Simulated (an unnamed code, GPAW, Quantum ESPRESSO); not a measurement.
# Bands by layer and vacuum level of monolayer T-NiS2, part 7 of 8

Aim: the bands that angle-resolved photoemission would see on monolayer T-NiS2, and the vacuum level.

unnamed code, Quantum ESPRESSO 7.5 and GPAW 26.7.0; DFT, PBEsol, plane-wave PAW, default files, scalar-relativistic (the session's first sound run).

So far, gap on the k-mesh (eV): step 3 (relaxing the atoms, PBEsol) 0.763; step 4 (layer-resolved bands, DOS and potential, PBEsol) 0.479; step 5 (the same cell in Quantum ESPRESSO) 0.483; step 9 (GPAW, plane waves, PBEsol, GPAW) 0.521.

### 10. GPAW with atomic orbitals

This step: DFT, PBEsol, PAW datasets of GPAW, numerical atomic orbitals (LCAO), scalar-relativistic (GPAW 26.7.0).

An atomic-orbital basis pays off in large cells; this run shows what it costs in accuracy.

Input file run.py:

```python
import json
import numpy as np
from ase import Atoms
from ase.parallel import paropen
from gpaw import GPAW, PW, FermiDirac, Mixer, MixerDif, setup_paths

setup_paths.insert(0, '.')
atoms = Atoms(['S', 'Ni', 'S'],
              cell=[[3.282183, 0.0, -0.0], [-1.641091, 2.842454, -0.0], [-0.0, -0.0, 17.360152]],
              scaled_positions=[[-0.0, 0.0, 0.566878], [0.666667, 0.333333, 0.5], [0.333333, 0.666667, 0.433122]],
              pbc=(True, True, True),
              magmoms=[0.0, 1.0, 0.0])
params = dict(mode='lcao',
              xc='PBEsol',
              kpts={'size': (12, 12, 1), 'gamma': True},
              occupations=FermiDirac(0.02),
              nbands=-8,
              maxiter=200,
              txt='gs.txt',
              basis='dzp',
              h=0.2,
              mixer=MixerDif(0.05, 8, 80))
atoms.calc = calc = GPAW(**params)
atoms.get_potential_energy()
ef = calc.get_fermi_level()
nk, ns = len(calc.get_ibz_k_points()), calc.get_number_of_spins()
out = dict(free=atoms.get_potential_energy(force_consistent=True), ef=ef, nel=calc.get_number_of_electrons(), cell=atoms.cell[:], frac=atoms.get_scaled_positions(wrap=False),
           eig=[[calc.get_eigenvalues(k, s) for k in range(nk)] for s in range(ns)], forces=atoms.get_forces(apply_constraint=False), moments=atoms.get_magnetic_moments())
out['v'] = calc.get_electrostatic_potential().mean(axis=(0, 1))
out['site_potential'] = calc.get_atomic_electrostatic_potentials()
dos = calc.dos(shift_fermi_level=False)
e = ef + np.arange(-30, 12, 0.05)
out['e'], out['dos'] = e - ef, dos.raw_dos(e, width=0.12)
kpts = [[0.333333, 0.333333, 0.0], [0.316667, 0.316667, 0.0], [0.3, 0.3, 0.0], [0.283333, 0.283333, 0.0], ..., [0.35, 0.3, 0.0]]  # list cut here
bands = calc.fixed_density(kpts=kpts, symmetry='off', txt='bands.txt')
out['band_e'] = [[bands.get_eigenvalues(k, s) for k in range(len(kpts))] for s in range(ns)]
bands.write('bands.gpw', mode='all')
with paropen('out.json', 'w') as f:
    json.dump(out, f, default=lambda a: a.tolist())
```

Run with:

```sh
> gpaw-setup -f PBEsol S > setup.log
> gpaw-setup -f PBEsol Ni > setup.log
> OMP_NUM_THREADS=1 mpirun -n 4 gpaw python run.py > run.log
```

Numbers of over 12 decimals in the logs are rounded to 6 here.

The log of the run:

```text
__  _  _
 | _ |_)|_||  |
 |__||  | ||/\| - 26.7.0

units:  Angstrom and eV
cores:  4
OpenMP: True

Versions:

Paths:

Git-hashes:

OMP_NUM_THREADS: 1

Environment variables:
  GPAW_CPUPY:          False
  GPAW_DEBUG:          False
  GPAW_MPI_BACKEND:    cgpaw
  GPAW_MPI_OPTIONS:    None
  GPAW_NO_C_EXTENSION: False
  GPAW_NO_GPU_MPI:     False
  GPAW_TRACE:          False
  GPAW_USE_GPUS:       False

Input parameters:
  mode=LCAO(),
  basis={'default': 'dzp'},
  h=0.2,
  kpts=MonkhorstPack(size=(12, 12, 1), gamma=True),
  maxiter=200,
  mixer=Pulay(name='pulay', nmaxold=8, beta=0.05, weight=80, sigma=0.015, g_ss=None),
  nbands=-8,
  occupations=Occupations(name='fermi-dirac', width=0.02, fixmagmom=False),
  xc=XC(name='PBEsol')

       S
            Ni
         S

Atoms  # Å, Bohr magnetons
|   | symbol |         x |        y |        z |    initial magnetic moments |
|---|--------|-----------|----------|----------|-----------------------------|
| 0 |      S |  0.000000 | 0.000000 | 9.841088 | ( 0.0000,  0.0000,  0.0000) |
| 1 |     Ni |  1.641093 | 0.947484 | 8.680076 | ( 0.0000,  0.0000,  1.0000) |
| 2 |      S | -0.000001 | 1.894970 | 7.519064 | ( 0.0000,  0.0000,  0.0000) |

Unit cell  # Å
| periodic |         x |         y |         z |   lengths |     angles |
|----------|-----------|-----------|-----------|-----------|------------|
|      yes |  3.282183 |  0.000000 | -0.000000 |  3.282183 |  90.000000 |
|      yes | -1.641091 |  2.842454 | -0.000000 |  3.282183 |  90.000000 |
|      yes | -0.000000 | -0.000000 | 17.360152 | 17.360152 | 119.999991 |

Number of symmetries: 1
Symmetry operations  # r_c * U_cc + t_c -> r_c
|   | kind |            matrix            |
|---|------|------------------------------|
| 0 |  E   |  1, 0, 0,  0, 1, 0,  0, 0, 1 |

BZ-sampling:
  Number of BZ points: 144
  Number of IBZ points: 74

  Monkhorst-Pack size: [12, 12, 1]
  Monkhorst-Pack shift: [0.041667, 0.041667, 0.0]

K-points  # in reciprocal-cell coordinates
|     |                                coordinates |     weight |
|-----|--------------------------------------------|------------|
|   0 | ( -0.00000000,  -0.00000000,   0.00000000) | 0.00694444 |
|   1 | ( -0.00000000,   0.08333333,   0.00000000) | 0.01388889 |
|   2 | ( -0.00000000,   0.16666667,   0.00000000) | 0.01388889 |
|   3 | ( -0.00000000,   0.25000000,   0.00000000) | 0.01388889 |
|   4 | ( -0.00000000,   0.33333333,   0.00000000) | 0.01388889 |
|   5 | ( -0.00000000,   0.41666667,   0.00000000) | 0.01388889 |
|   6 | ( -0.00000000,   0.50000000,   0.00000000) | 0.00694444 |
|   7 | (  0.08333333,  -0.41666667,   0.00000000) | 0.01388889 |
|   8 | (  0.08333333,  -0.33333333,   0.00000000) | 0.01388889 |
|   9 | (  0.08333333,  -0.25000000,   0.00000000) | 0.01388889 |
| ... |                                            |            |
|  73 | (  0.50000000,   0.50000000,   0.00000000) | 0.00694444 |

basis functions: 53
Spin-components: 2 (collinear spins)
Bands:           22
Projectors:      16
Spin-degeneracy: 1
Datatype:        <class 'complex'>

  Storage: CPU
  Wave functions: 2_761_088 bytes (690_272 per core)

Parallelization:
  kpt:    4
  domain: 1
  band:   1

Density:
  Valence electrons: 28.0
  Components: 2
  Grid points: [16 16 88]
  Charge: 0.0  # |e|

Potential:
  Grid points: [16 16 88]

species:
  S:
    name:    Sulfur
    Z:       16.0
    valence: 6
    core:    10
    charge:  0.0  # [|e|]
    compensation charges:
      type: gauss
      rc: 0.24  # [Å]
      lmax: 2
    cutoffs:
      filter: 1.77  # [Å]
      core: 1.66  # [Å]
    projectors
    | kind |    occ | energy [eV] | rcut [Å] |
    |------|--------|-------------|----------|
    |   3s |  2.000 |     -17.192 |    0.974 |
    |   3p |  4.000 |      -6.978 |    0.979 |
    |    s |        |      10.020 |    0.974 |
    |    p |        |      20.234 |    0.979 |
    |    d |        |       0.000 |    0.900 |

    LCAO basis set for S:
      Name: dzp
      File: S.dzp.basis.gz
      Number of radial functions: 5
      Number of spherical harmonics: 13
        l=0, rc=5.5156 Bohr: 3s-sz confined orbital
        l=1, rc=6.9375 Bohr: 3p-sz confined orbital
        l=0, rc=3.0469 Bohr: 3s-dz split-valence wave
        l=1, rc=3.9375 Bohr: 3p-dz split-valence wave
        l=2, rc=6.9375 Bohr: d-type Gaussian polarization
      Number of RI-basis functions 0

  Ni:
    name:    Nickel
    Z:       28.0
    valence: 16
    core:    12
    charge:  0.0  # [|e|]
    compensation charges:
      type: gauss
      rc: 0.36  # [Å]
      lmax: 2
    cutoffs:
      filter: 2.14  # [Å]
      core: 1.98  # [Å]
    projectors
    | kind |    occ | energy [eV] | rcut [Å] |
    |------|--------|-------------|----------|
    |   4s |  2.000 |      -5.661 |    1.164 |
    |   3p |  6.000 |     -71.261 |    1.207 |
    |   4p |  0.000 |      -1.193 |    1.207 |
    |   3d |  8.000 |      -8.901 |    1.138 |
    |    s |        |      21.550 |    1.164 |
    |    d |        |      18.310 |    1.138 |

    LCAO basis set for Ni:
      Name: dzp
      File: Ni.dzp.basis.gz
      Number of radial functions: 9
      Number of spherical harmonics: 27
        l=0, rc=8.5156 Bohr: 4s-sz confined orbital
        l=1, rc=2.9375 Bohr: 3p-sz confined orbital
        l=1, rc=12.4062 Bohr: 4p-sz confined orbital
        l=2, rc=4.6875 Bohr: 3d-sz confined orbital
        l=0, rc=4.9688 Bohr: 4s-dz split-valence wave
        l=1, rc=2.0781 Bohr: 3p-dz split-valence wave
        l=1, rc=7.5469 Bohr: 4p-dz split-valence wave
        l=2, rc=2.9375 Bohr: 3d-dz split-valence wave
        l=1, rc=8.5156 Bohr: p-type Gaussian polarization
      Number of RI-basis functions 0

Reference energy: -63012.987490  # eV

eigensolver:
  <gpaw.new.lcao.eigensolver.LCAOEigensolver object at 0x47bc3db757c0>
density mixing:
  Pulay-Mixer
  Linear mixing parameters: 0.05
  Old densities: 8
  Fourier metric: weight=80, sigma=0.015

occupation numbers:
  Fermi-Dirac:
    width: 0.0200  # eV

FastPoissonSolver using
    Stencil: 8*3+1=25 point O(h^6) finite-difference Laplacian
    FFT axes: [np.int64(0), np.int64(1), np.int64(2)]
    FST axes: []

xc functional:
  name: PBEsol with 2 nearest neighbor stencil
interpolation: tri-quintic # 5. degree polynomial

       S
            Ni
         S

Atoms  # Å, Bohr magnetons
|   | symbol |         x |        y |        z |    initial magnetic moments |
|---|--------|-----------|----------|----------|-----------------------------|
| 0 |      S |  0.000000 | 0.000000 | 9.841088 | ( 0.0000,  0.0000,  0.0000) |
[...]
|   5 | ( -0.00000000,   0.41666667,   0.00000000) | 0.01388889 |
|   6 | ( -0.00000000,   0.50000000,   0.00000000) | 0.00694444 |
|   7 | (  0.08333333,  -0.41666667,   0.00000000) | 0.01388889 |
|   8 | (  0.08333333,  -0.33333333,   0.00000000) | 0.01388889 |
|   9 | (  0.08333333,  -0.25000000,   0.00000000) | 0.01388889 |
| ... |                                            |            |
|  73 | (  0.50000000,   0.50000000,   0.00000000) | 0.00694444 |

basis functions: 53
Spin-components: 2 (collinear spins)
Bands:           22
Projectors:      16
Spin-degeneracy: 1
Datatype:        <class 'complex'>

  Storage: CPU
  Wave functions: 2_761_088 bytes (690_272 per core)

Parallelization:
  kpt:    4
  domain: 1
  band:   1

Density:
  Valence electrons: 28.0
  Components: 2
  Grid points: [16 16 88]
  Charge: 0.0  # |e|

Potential:
  Grid points: [16 16 88]

species:
  S:
    name:    Sulfur
    Z:       16.0
    valence: 6
    core:    10
    charge:  0.0  # [|e|]
    compensation charges:
      type: gauss
      rc: 0.24  # [Å]
      lmax: 2
    cutoffs:
      filter: 1.77  # [Å]
      core: 1.66  # [Å]
    projectors
    | kind |    occ | energy [eV] | rcut [Å] |
    |------|--------|-------------|----------|
    |   3s |  2.000 |     -17.192 |    0.974 |
    |   3p |  4.000 |      -6.978 |    0.979 |
    |    s |        |      10.020 |    0.974 |
    |    p |        |      20.234 |    0.979 |
    |    d |        |       0.000 |    0.900 |

    LCAO basis set for S:
      Name: dzp
      File: S.dzp.basis.gz
      Number of radial functions: 5
      Number of spherical harmonics: 13
        l=0, rc=5.5156 Bohr: 3s-sz confined orbital
        l=1, rc=6.9375 Bohr: 3p-sz confined orbital
        l=0, rc=3.0469 Bohr: 3s-dz split-valence wave
        l=1, rc=3.9375 Bohr: 3p-dz split-valence wave
        l=2, rc=6.9375 Bohr: d-type Gaussian polarization
      Number of RI-basis functions 0

  Ni:
    name:    Nickel
    Z:       28.0
    valence: 16
    core:    12
    charge:  0.0  # [|e|]
    compensation charges:
      type: gauss
      rc: 0.36  # [Å]
      lmax: 2
    cutoffs:
      filter: 2.14  # [Å]
      core: 1.98  # [Å]
    projectors
    | kind |    occ | energy [eV] | rcut [Å] |
    |------|--------|-------------|----------|
    |   4s |  2.000 |      -5.661 |    1.164 |
    |   3p |  6.000 |     -71.261 |    1.207 |
    |   4p |  0.000 |      -1.193 |    1.207 |
    |   3d |  8.000 |      -8.901 |    1.138 |
    |    s |        |      21.550 |    1.164 |
    |    d |        |      18.310 |    1.138 |

    LCAO basis set for Ni:
      Name: dzp
      File: Ni.dzp.basis.gz
      Number of radial functions: 9
      Number of spherical harmonics: 27
        l=0, rc=8.5156 Bohr: 4s-sz confined orbital
        l=1, rc=2.9375 Bohr: 3p-sz confined orbital
        l=1, rc=12.4062 Bohr: 4p-sz confined orbital
        l=2, rc=4.6875 Bohr: 3d-sz confined orbital
        l=0, rc=4.9688 Bohr: 4s-dz split-valence wave
        l=1, rc=2.0781 Bohr: 3p-dz split-valence wave
        l=1, rc=7.5469 Bohr: 4p-dz split-valence wave
        l=2, rc=2.9375 Bohr: 3d-dz split-valence wave
        l=1, rc=8.5156 Bohr: p-type Gaussian polarization
      Number of RI-basis functions 0

Reference energy: -63012.987490  # eV

eigensolver:
  <gpaw.new.lcao.eigensolver.LCAOEigensolver object at 0x47bc3d97e6c0>
density mixing:
  Pulay-Mixer
  Linear mixing parameters: 0.05
  Old densities: 8
  Fourier metric: weight=80, sigma=0.015

occupation numbers:
  Fermi-Dirac:
    width: 0.0200  # eV

FastPoissonSolver using
    Stencil: 8*3+1=25 point O(h^6) finite-difference Laplacian
    FFT axes: [np.int64(0), np.int64(1), np.int64(2)]
    FST axes: []

xc functional:
  name: PBEsol with 2 nearest neighbor stencil
interpolation: tri-quintic # 5. degree polynomial

convergence criteria:
- Maximum [total energy] change in last 3 cyles: 0.0005 eV / valence electron
- Maximum integral of absolute [dens]ity change: 0.0001 electrons / valence electron
- Maximum integral of absolute [eigenst]ate change: 4e-08 eV^2 / valence electron
maximum number of iterations: 200

SCF iterations
|iter     |      energy | eigst |  dens |  magmom |
|---------|-------------|-------|-------|---------|
|iter:   1|  -17.043260 |      c|       |  +0.9833|
|iter:   2|  -16.578408 |      c| -0.97 |  +0.9354|
|iter:   3|  -16.353489 |      c| -1.05 |  +0.8211|
|iter:   4|  -16.451226 |      c| -1.19 |  +0.4241|
|iter:   5|  -16.337015 |      c| -1.35 |  +0.2906|
|iter:   6|  -16.346530 |      c| -1.63 |  +0.0777|
|iter:   7|  -16.383599 |      c| -1.96 |  +0.0185|
|iter:   8|  -16.358206 |      c| -1.73 |  -0.0217|
|iter:   9|  -16.356774 |      c| -2.02 |  -0.0230|
|iter:  10|  -16.353119c|      c| -2.04 |  -0.0138|
|iter:  11|  -16.351632c|      c| -2.23 |  -0.0063|
|iter:  12|  -16.351632c|      c| -3.19 |  -0.0060|
|iter:  13|  -16.351680c|      c| -3.18 |  -0.0007|
|iter:  14|  -16.351677c|      c| -3.65 |  -0.0004|
|iter:  15|  -16.351677c|      c| -4.11c|  -0.0003|

Converged in 15 steps
Energy contributions relative to reference atoms: (reference = -63012.987490)

Energy contributions:
  Kinetic:          20.159951
  Coulomb:         -16.860843
  Zero:             -0.046359
  External:          0.000000
  Xc:              -19.604426
  Entropy:          -0.000000
  Spinorbit:         0.000000
  ----------------------------
  Free energy:     -16.351677
  Extrapolated:    -16.351677

dipole moment: (-5.696663, -8.882162, -0.000033)  # |e|*Ang

Total magnetic moment: (0.000000, 0.000000, -0.000327)

Local magnetic moments
|        x |        y |         z |
|----------|----------|-----------|
| 0.000000 | 0.000000 | -0.000533 |  # S    0
| 0.000000 | 0.000000 |  0.000622 |  # Ni   1
| 0.000000 | 0.000000 | -0.000532 |  # S    2

Fermi level: -1.815
Eigenvalues  # (at kpt = [-0.000, -0.000, 0.000])
| band index |      eig [eV] | occ [0-1] |      eig [eV] | occ [0-1] |
|------------|---------------|-----------|---------------|-----------|
|          0 |       -66.501 |     1.000 |       -66.500 |     1.000 |
|        ... |               |           |               |           |
|          6 |        -6.752 |     1.000 |        -6.752 |     1.000 |
|          7 |        -6.752 |     1.000 |        -6.751 |     1.000 |
|          8 |        -4.713 |     1.000 |        -4.712 |     1.000 |
|          9 |        -4.712 |     1.000 |        -4.711 |     1.000 |
|         10 |        -3.439 |     1.000 |        -3.439 |     1.000 |
|         11 |        -2.982 |     1.000 |        -2.983 |     1.000 |
|         12 |        -2.088 |     1.000 |        -2.089 |     1.000 |
|         13 |        -2.087 |     1.000 |        -2.088 |     1.000 |
|         14 |        -0.070 |     0.000 |        -0.070 |     0.000 |
|         15 |        -0.070 |     0.000 |        -0.069 |     0.000 |
|         16 |         4.154 |     0.000 |         4.154 |     0.000 |
|         17 |         5.422 |     0.000 |         5.422 |     0.000 |
|         18 |         6.012 |     0.000 |         6.012 |     0.000 |
|         19 |         6.649 |     0.000 |         6.649 |     0.000 |
|         20 |         6.649 |     0.000 |         6.649 |     0.000 |
|         21 |        10.918 |     0.000 |        10.918 |     0.000 |

Gap: 0.568 eV
Transition (v -> c):
  (s=0, k=0, n=13, [-0.00, -0.00, 0.00]) -> (s=0, k=42, n=14, [0.25, 0.50, 0.00])
Direct/indirect transitions are different
Direct gap: 1.201 eV
Transition at: (s=0, k=35, n=13, [0.25, -0.08, 0.00])

Forces  # eV/Ang
|        x |        y |        z |
|----------|----------|----------|
| -0.00005 | -0.00020 |  0.46571 |  # S    0
| -0.00003 |  0.00002 |  0.00387 |  # Ni   1
|  0.00010 |  0.00017 | -0.50326 |  # S    2

```

Numbers from this step:

```yaml
free_energy: -16.35 eV
fermi_energy: -1.815 eV
site_moments: -0.001, 0.001, -0.001 μB
gap_on_the_k_mesh: 0.5677 eV
ionisation_potential_upper_face: 5.694 eV
upper_vacuum_level_less_the_lowest_empty_level_kohn_sham_affinity: 5.127 eV
ionisation_potential_lower_face: 5.694 eV
```

A(k,E), total, spin up over k along the path and E. Zero: valence-band maximum.

Values in eV⁻¹, 12 rows by 16 columns, each cell a mean:
```
0.01 0.01 0.01 0.01 0.01 0.01 0.04 0.01 0.01 0.03 0.48 0.75 0.74 0.20 0.01 0.01
0.01 0.01 0.01 0.01 0.01 0.02 0.02 0.02 0.02 0.02 0.03 0.03 0.03 0.02 0.01 0.01
0.02 0.02 0.02 0.02 0.03 0.05 0.07 0.06 0.04 0.03 0.04 0.04 0.04 0.03 0.02 0.02
0.07 0.14 0.18 0.11 0.36 1.15 1.59 1.41 0.84 0.79 0.80 0.87 0.96 0.47 0.12 0.07
1.57 1.47 1.45 1.60 1.38 0.62 0.21 0.36 0.89 0.87 0.90 0.84 0.76 1.23 1.55 1.58
0.16 0.23 0.53 0.91 1.51 2.09 1.77 1.92 1.97 1.19 0.22 0.09 0.08 0.09 0.13 0.15
1.63 1.55 1.57 1.76 1.41 1.25 1.58 1.44 1.23 1.62 2.22 1.41 0.78 1.25 1.60 1.63
1.29 1.84 1.54 0.93 1.09 1.58 1.65 1.62 1.36 1.35 1.60 2.71 3.42 2.49 1.80 1.27
2.18 1.71 1.63 1.60 1.28 0.33 0.22 0.25 0.73 1.11 1.01 1.12 1.10 1.62 1.71 2.19
0.46 0.97 1.43 1.91 2.16 2.01 1.76 1.86 2.17 1.99 1.90 1.51 1.43 1.23 1.20 0.47
2.13 1.65 1.25 0.76 0.37 0.52 0.74 0.66 0.36 0.64 0.87 0.54 0.28 0.41 1.09 2.11
0.09 0.07 0.05 0.04 0.03 0.03 0.04 0.04 0.03 0.04 0.07 0.50 0.80 0.77 0.40 0.09
```
Columns: k along the path (Å⁻¹) from 0 to 3.02; rows upwards: E (eV) from -7.43 to 5.97.

Peaks of A(k,E) at the labelled points: for each region the eleven nearest the zero at most, each over 6 % of that point's highest, and the highest may be left out; weight and spread sum the levels within three half widths or 0.3 eV, so near peaks share levels. Peaks of the spectral function, the first 40 of 66 rows:

```tsv
point	weight on	E (eV)	A (1/eV)	weight near the peak	rms spread of levels (eV)
K	total	-5.83	7.309	2	0
K	total	-5.47	13.17	4	0
K	total	-3.29	18.01	6	0.027
K	total	-2.35	6.781	2	0
K	total	-1.49	12.86	4	0
K	total	0.87	12.65	4	0
K	top	-5.83	0.311	0.079	0
K	top	-5.47	0.755	0.231	0
K	top	-3.29	2.467	0.809	0.023
K	top	-1.49	1.567	0.49	0
K	top	0.87	2.016	0.638	0
K	middle	-5.83	2.2	0.602	0
K	middle	-5.47	3.943	1.197	0
K	middle	-3.29	5.266	1.688	0.018
K	middle	-2.35	4.171	1.266	0
K	middle	-1.49	5.809	1.807	0
K	middle	0.87	2.72	0.857	0
Γ	total	-5.37	6.643	2	0
Γ	total	-4.67	12.9	4	0
Γ	total	-2.63	12.85	4	0.001
Γ	total	-1.35	6.826	2	0
Γ	total	-0.89	6.842	2	0.001
Γ	total	-0.01	12.86	4	0
Γ	total	2.01	12.77	4	0
Γ	top	-5.37	1.16	0.363	0
Γ	top	-4.67	0.218	0.06	0
Γ	top	-1.35	1.17	0.346	0
Γ	top	-0.89	1.419	0.429	0.001
Γ	top	-0.01	0.72	0.219	0
Γ	top	2.01	1.02	0.32	0
Γ	middle	-5.37	2.389	0.707	0
Γ	middle	-4.67	6.528	2.031	0
Γ	middle	-2.63	8.384	2.624	0.001
Γ	middle	-1.35	1.37	0.382	0
Γ	middle	-0.89	1.937	0.576	0.001
Γ	middle	-0.01	1.999	0.615	0
Γ	middle	2.01	1.249	0.388	0
M	total	-6.71	6.416	2	0
M	total	-5.11	6.549	2	0
M	total	-4.23	6.755	2	0
```

(Part 7 of 8 ends here.)

[Logs are printed without paths, hosts, clocks, repeated set-up lines and the standing remarks that a program may print on its own settings, such as how far it seeks lower states.]

[Hosts, paths, dates, database ids (printed as entryN), source tags and the programs' standing remarks are cut or masked in the printed files.]

[Maps of the electrostatic potential energy from the unnamed code leave out the sawtooth potential of an applied field or a dipole correction, so their vacuum need not be flat; work functions include it.]
